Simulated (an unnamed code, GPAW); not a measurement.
**Energy-loss spectra of HgI2 (model structure) at finite momentum**

What would EELS show for HgI2 (model structure) at finite q? The structure is a model built here, which may or may not match a known phase. The cell is first relaxed with the unnamed code.

Calculated with GPAW 26.7.0; DFT, PBE, plane-wave PAW (GPAW data sets), scalar-relativistic, RPA, finite momentum transfer.

### 1. Starting point

The cell holds 3 atoms: 1 Hg and 2 I. Its edges and angles: a = 4.240 Å, b = 4.240 Å, c = 30.469 Å, α = 90.0°, β = 90.0°, γ = 60.0°. All Cd replaced by Hg in a single layer of CdI2. Vacuum lies along c. The height across the vacuum is the one that the program set for its solve, not the one typed.

### 2. Relaxation

Spectra hang on bond lengths, so the cell is first brought to its minimum.

This step: DFT, PBE, plane-wave PAW, default files, scalar-relativistic, relaxation (unnamed code).

input.yaml

```yaml
crystal:
  lattice:
    - [4.2395461628, 0.0, 0.0]
    - [2.1197730814, 3.6715546775, 0.0]
    - [0.0, 0.0, 19.42214369]
  atoms:
    - { symbol: Hg, position: [0.0, 0.0, 0.5] }
    - { symbol: I, position: [0.6666666667, 0.6666666667, 0.41415565] }
    - { symbol: I, position: [0.3333333333, 0.3333333333, 0.58584435] }
  periodic: [true, true, false]
kpoints:
  mp_grid: { grid: [6, 6, 1] }
scf:
  occupations: { method: fermi_dirac, width: 0.05 }
hamiltonian:
  xc: pbe
output:
  forces: true
  stress: true
  write_density: true
  write_potential: true
  elf: true
  volumetric_format: npy
relax:
  f_tol: 0.02
  max_steps: 50
  cell: {}
```

On the command line:

```
$ dft run input.yaml --threads 1 --pin off --max-ram 4096MiB --backend cpu --events-out ev --progress --plain --runs-dir out
```

Numbers of over 12 decimals in the logs are rounded to 6 here.

Output:

```text
[...]
F+E_penalty+E_count = -28839.96029555 eV   max|allowed force component| = 2.252e-3 eV/Å   (the final SCF, on the basis selected at the relaxed cell)
  cell:  # Å, volume = 505.1539 Å³
    - [4.375388, 0.0, 0]
    - [2.187694, 3.789197, 0]
    - [0, 0, 30.469125]
  atoms:
    - { symbol: Hg, position: [0, 0, 0.318718] }
    - { symbol: I, position: [0.666667, 0.666667, 0.261621] }
    - { symbol: I, position: [0.333333, 0.333333, 0.375816] }
[key lines of the parts left out:]
SCF converged after 8 iterations
Free energy (F): -28839.960296 eV
Fermi energy:    -5.477076 eV
P = ½ c Tr σ = 0.0156 N/m
```

Wall time 41 s (1 thread of Arm Neoverse V2, shared host); peak memory 0.62 GiB.

With the open boundary the program solves in a cell lengthened to 30.5 Å along the normal; volumes below are of that cell.

Step by step:

```
step  energy less that of the first step (eV)  largest force component (eV/Å)  volume (Å³)
   1                                   0.0000                          0.6881       474.27
   2                                  -0.0778                          0.3221       483.29
   3                                  -0.1128                          0.0641       491.51
   4                                  -0.1188                          0.0240       500.07
   5                                  -0.1198                          0.0022       505.15
  6*                                  -0.1207                          0.0023       505.15
```

Relaxation steps marked * repeat the geometry before them on a plane-wave basis chosen anew for their cell, so energy and pressure can jump there.

Forces are held to the 12 operations that the run works with; a distortion that breaks them can't arise in this run.

```
cell as run  before  after  change
      a (Å)   4.240  4.375  +3.2 %
      b (Å)   4.240  4.375  +3.2 %
```

The atoms that moved most (Å, along periodic axes as changes of fractional coordinates times the final cell, across vacuum about the mean position):

```
atom     dx     dy      dz  length
  I2  0.000  0.000  -0.072   0.072
  I3  0.000  0.000   0.072   0.072
```

Final coordinates:

```xyz
3
Lattice="4.3754 0.0000 0.0000 2.1877 3.7892 0.0000 0.0000 0.0000 30.4691" Properties=species:S:1:pos:R:3
Hg    0.0000    0.0000    9.7111
I     4.3754    2.5261    7.9714
I     2.1877    1.2631   11.4508
```

The relaxation ends with a largest force component of 0.0023 eV/Å.

### 3. Ground state

The self-consistent density comes first; it also tells whether there is a gap, which decides the occupations and the need for a Drude term.

This step: DFT, PBE, plane-wave PAW (GPAW data sets), scalar-relativistic, ground state (GPAW 26.7.0).

The cell differs from the one that the last finished run ended in (c 30.469 → 19.422 Å).

gs.py

```python
from ase import Atoms
from ase.dft.bandgap import bandgap
from gpaw import GPAW, PW, FermiDirac

atoms = Atoms(['Hg', 'I', 'I'],
              cell=[[4.375387554177, 0.000000000000, 0.000000000000],
                    [2.187693777089, 3.789196773320, 0.000000000000],
                    [0.000000000000, 0.000000000000, 19.422143690000]],
              scaled_positions=[[1.000000000000, 1.000000000000, 0.500000000000],
                                [0.666666666667, 0.666666666667, 0.410425972200],
                                [0.333333333333, 0.333333333333, 0.589574027800]],
              pbc=[True, True, False])
atoms.calc = GPAW(mode=PW(400), xc='PBE', kpts={'size': (6, 6, 1), 'gamma': True},
                  occupations=FermiDirac(0.05), maxiter=150, txt='gs.txt')
print('energy (eV)', atoms.get_potential_energy())
print('Fermi level (eV)', atoms.calc.get_fermi_level())
print('valence electrons', atoms.calc.get_number_of_electrons())
print('gap (eV)', bandgap(atoms.calc, output=None)[0])
print('direct gap (eV)', bandgap(atoms.calc, direct=True, output=None)[0])
atoms.calc.write('gs.gpw')
```

On the command line:

```
$ OMP_NUM_THREADS=1 python gs.py
```

Output:

```text
__  _  _
 | _ |_)|_||  |
 |__||  | ||/\| - 26.7.0

Versions:
  Python: 3.12.14
  ASE:    3.29.0
  Numpy:  2.5.5
  Scipy:  1.18.1
  Libxc:  7.0.0

Input parameters:
  mode=PW(ecut=400.0),
  kpts=MonkhorstPack(size=(6, 6, 1), gamma=True),
  maxiter=150,
  occupations=Occupations(name='fermi-dirac', width=0.05, fixmagmom=False),
  xc=XC(name='PBE')

Diagonalizing LCAO Hamiltonian
Converting LCAO to pw mode

       I
[...]
|         18 |         3.054 |     0.000 |
|         19 |         3.054 |     0.000 |

Gap: 1.516 eV
Transition (v -> c):
  (s=0, k=0, n=15, [0.00, 0.00, 0.00]) -> (s=0, k=6, n=16, [0.50, 0.50, 0.00])
Direct/indirect transitions are different
Direct gap: 1.680 eV
Transition at: (s=0, k=6, n=15, [0.50, 0.50, 0.00])
vacuum-level: 3.100  # V

--- standard output ---
energy (eV) -4.638455
Fermi level (eV) -2.353751
valence electrons 32.0
gap (eV) 1.515860
direct gap (eV) 1.679931
[key lines of the parts left out:]
Converged in 15 steps
Free energy:      -4.638455
dipole moment: (-7.451693, 12.906845, 0.000172)  # |e|*Ang
```

This step gave:

* energy: -4.638 eV
* Fermi energy: -2.354 eV
* gap on the k-mesh: 1.516 eV
* direct gap on the mesh: 1.680 eV
* electrons: 32

There is a gap, 1.52 eV on this mesh (points off the mesh can give less).

### 4. Bands for the response

The response needs many more empty bands than the density does.

This step: DFT, PBE, plane-wave PAW (GPAW data sets), scalar-relativistic, bands at fixed density (GPAW 26.7.0).

nscf.py

```python
from ase.dft.bandgap import bandgap
from gpaw import GPAW, FermiDirac

calc = GPAW('gs.gpw').fixed_density(kpts={'size': (18, 18, 1), 'gamma': True}, nbands=69, convergence={'bands': 63},
                                    occupations=FermiDirac(0.001), txt='nscf.txt')
print('gap (eV)', bandgap(calc, output=None)[0])
print('direct gap (eV)', bandgap(calc, direct=True, output=None)[0])
print('top band over the Fermi level (eV)', min(calc.get_eigenvalues(kpt=k)[62] for k in range(len(calc.get_ibz_k_points()))) - calc.get_fermi_level())
calc.write('full.gpw', mode='all')
```

On the command line:

```
$ OMP_NUM_THREADS=1 python nscf.py
```

Output:

```text
Diagonalizing LCAO Hamiltonian
Converting LCAO to pw mode
convergence criteria:
- Maximum integral of absolute [eigenst]ate change: 4e-08 eV^2 / valence electron
maximum number of iterations: 150

SCF iterations
|iter     |      energy | eigst |  dens |
|iter:   1||             | +3.47 |       |
|iter:   2||             | +2.09 |       |
|iter:   3||             | +1.07 |       |
[...]
|iter:  18||             | -6.97 |       |
|iter:  19||             | -7.20 |       |
|iter:  20||             | -7.42c|       |
SCF steps: 20
  __  _  _
 | _ |_)|_||  |
 |__||  | ||/\| - 26.7.0

Versions:
  Python: 3.12.14
  ASE:    3.29.0
  Numpy:  2.5.5
  Scipy:  1.18.1
  Libxc:  7.0.0

Input parameters:
  mode=PW(ecut=400.0),
  convergence={'bands': 63},
  gpts=array([21, 21, 90]),
  kpts=MonkhorstPack(size=(18, 18, 1), gamma=True),
  maxiter=150,
  nbands=69,
  occupations=Occupations(name='fermi-dirac', width=0.001, fixmagmom=False),
  parallel={},
  xc=XC(name='PBE')

--- standard output ---
gap (eV) 1.515860
direct gap (eV) 1.679931
top band over the Fermi level (eV) 17.022266
```

### 5. Loss at finite momentum

The inverse dielectric function at finite momentum is what electrons and inelastic X-rays measure.

This step: DFT, PBE, plane-wave PAW (GPAW data sets), scalar-relativistic, RPA, finite momentum transfer (GPAW 26.7.0).

eels.py

```python
import numpy as np
from gpaw.response.df import DielectricFunction

df = DielectricFunction('full.gpw', frequencies={'type': 'nonlinear', 'domega0': 0.03, 'omega2': 8},
                        ecut=50,
                        eta=0.1,
                        nbands=63,
                        truncation='2D',
                        txt='df.txt')
for i, q_c in enumerate([[0.0000000000, 0.0555555556, 0.0000000000], [0.0000000000, 0.1666666667, 0.0000000000], [0.0000000000, 0.3333333333, 0.0000000000], [0.0000000000, 0.5000000000, 0.0000000000], [0.0000000000, 0.7777777778, 0.0000000000], [0.0000000000, 1.0000000000, 0.0000000000]]):
    df.get_eels_spectrum(xc='RPA', q_c=np.array(q_c), filename=f'eels_{i}.csv')
```

On the command line:

```
$ OMP_NUM_THREADS=1 python eels.py
```

Output:

```text
Using integrator: PointIntegrator
NonLinearFrequencyDescriptor(from 0.000 to 82.780 eV, 523 points)
Nonperiodic BCs:  [False False  True]
Using integrator: PointIntegrator
NonLinearFrequencyDescriptor(from 0.000 to 82.780 eV, 523 points)
Nonperiodic BCs:  [False False  True]

Calculating chi0 body with:
    Ground state adapter containing:
    Number of spins: 1
    Number of kpoints: 324
    Number of irreducible kpoints: 37
    Number of completely occupied states: 16
    Number of partially occupied states: 16

    Linear response parametrization:
    q_c: [0.0, 0.0555555556, 0.0]
    Number of frequency points: 523
    Planewave cutoff: 50.0
    Number of bands: 63
    Number of planewaves: 279
    Broadening (eta): 0.1

Integrating chi0 body.

Symmetries of q_c:
    Direct symmetries (Uq -> q): 2
    Indirect symmetries (TUq -> q): 0
In total 2 allowed symmetries.

171 groups of equivalent kpoints. 47.222222% reduction.

Integral kind: spectral function
```

Read-outs, printed or worked out from the files:

```
centre of weight of the strongest loss peak in the window : 8.474 eV
```

The loss function −Im 1/ε(q,E) has structure finer than the step of the table below, so its rows give means over 1 eV, whole bins alone (the curve runs from 0 to 17.0 eV). Peaks (eV: height): q = 0.09 Å⁻¹ 4.5: 0.695, 5.7: 0.954, 7.6: 1.25, 9.2: 1.04; q = 0.28 Å⁻¹ 4.2: 0.302, 5.9: 0.303, 7.8: 0.593, 13.2: 0.588; q = 0.55 Å⁻¹ 4.4: 0.165, 7.8: 0.292, 10.2: 0.322, 15.3: 0.390; q = 0.83 Å⁻¹ 3.3: 0.0963, 4.7: 0.154; q = 1.29 Å⁻¹ 3.8: 0.0365, 9.9: 0.147.

The momentum lies along (0.00, 1.00, 0.00); shown as far as the bands summed reach, 17 eV; for a sheet the height is as the program scales it. The loss function −Im 1/ε(q,E) by energy loss; means over each step:

```
energy loss (eV)  q = 0.09 Å⁻¹  q = 0.28 Å⁻¹  q = 0.55 Å⁻¹  q = 0.83 Å⁻¹  q = 1.29 Å⁻¹
               1       0.00587       0.00212       0.00132       0.00100        4.6e-4
               2        0.0476        0.0154       0.00951       0.00799       0.00449
               3         0.276        0.0756        0.0623        0.0531        0.0148
               4         0.558         0.224         0.114        0.0567        0.0290
               5         0.435         0.128        0.0892        0.0660        0.0202
               6         0.672         0.229        0.0734        0.0518        0.0335
               7         0.910         0.303         0.152        0.0992        0.0675
               8         0.932         0.485         0.257         0.132        0.0859
               9         0.964         0.436         0.210         0.155        0.0926
              10         0.791         0.485         0.280         0.183         0.131
              11         0.745         0.518         0.280         0.197         0.111
              12         0.633         0.541         0.313         0.184         0.117
              13         0.571         0.568         0.359         0.222         0.144
              14         0.464         0.473         0.351         0.231         0.146
              15         0.399         0.486         0.371         0.235         0.155
              16         0.322         0.398         0.367         0.286         0.162
```

### 6. Summary of results

```json
{
  "centre of weight of the strongest loss peak in the window (loss at finite momentum, q = 0.09 per Å)": "8.47 eV"
}
```

**Reading.** At q = 0.09 Å⁻¹ the loss function has distinct maxima near 5.7 eV, 7.6 eV, 9.2 eV and 10.3 eV. Heights and fine structure depend on the k-mesh and the broadening typed. Spin-orbit coupling is left out although heavy atoms are present. The window ends at 17 eV, and stronger loss can lie above it. Excitons are missing, and the PBE gap sets the onset of loss too low as a rule. Besides steps told in other documents, this task had 1 step that the program refused or didn't finish; those not told in a step above aren't shown.

[Machine, clock and banner lines and Python warnings are left out of the logs.]

[Logs are printed without paths, hosts, clocks, repeated set-up lines and the standing remarks that a program may print on its own settings, such as how far it seeks lower states.]

[Hosts, paths, dates, database ids (printed as entryN), source tags and the programs' standing remarks are cut or masked in the printed files.]
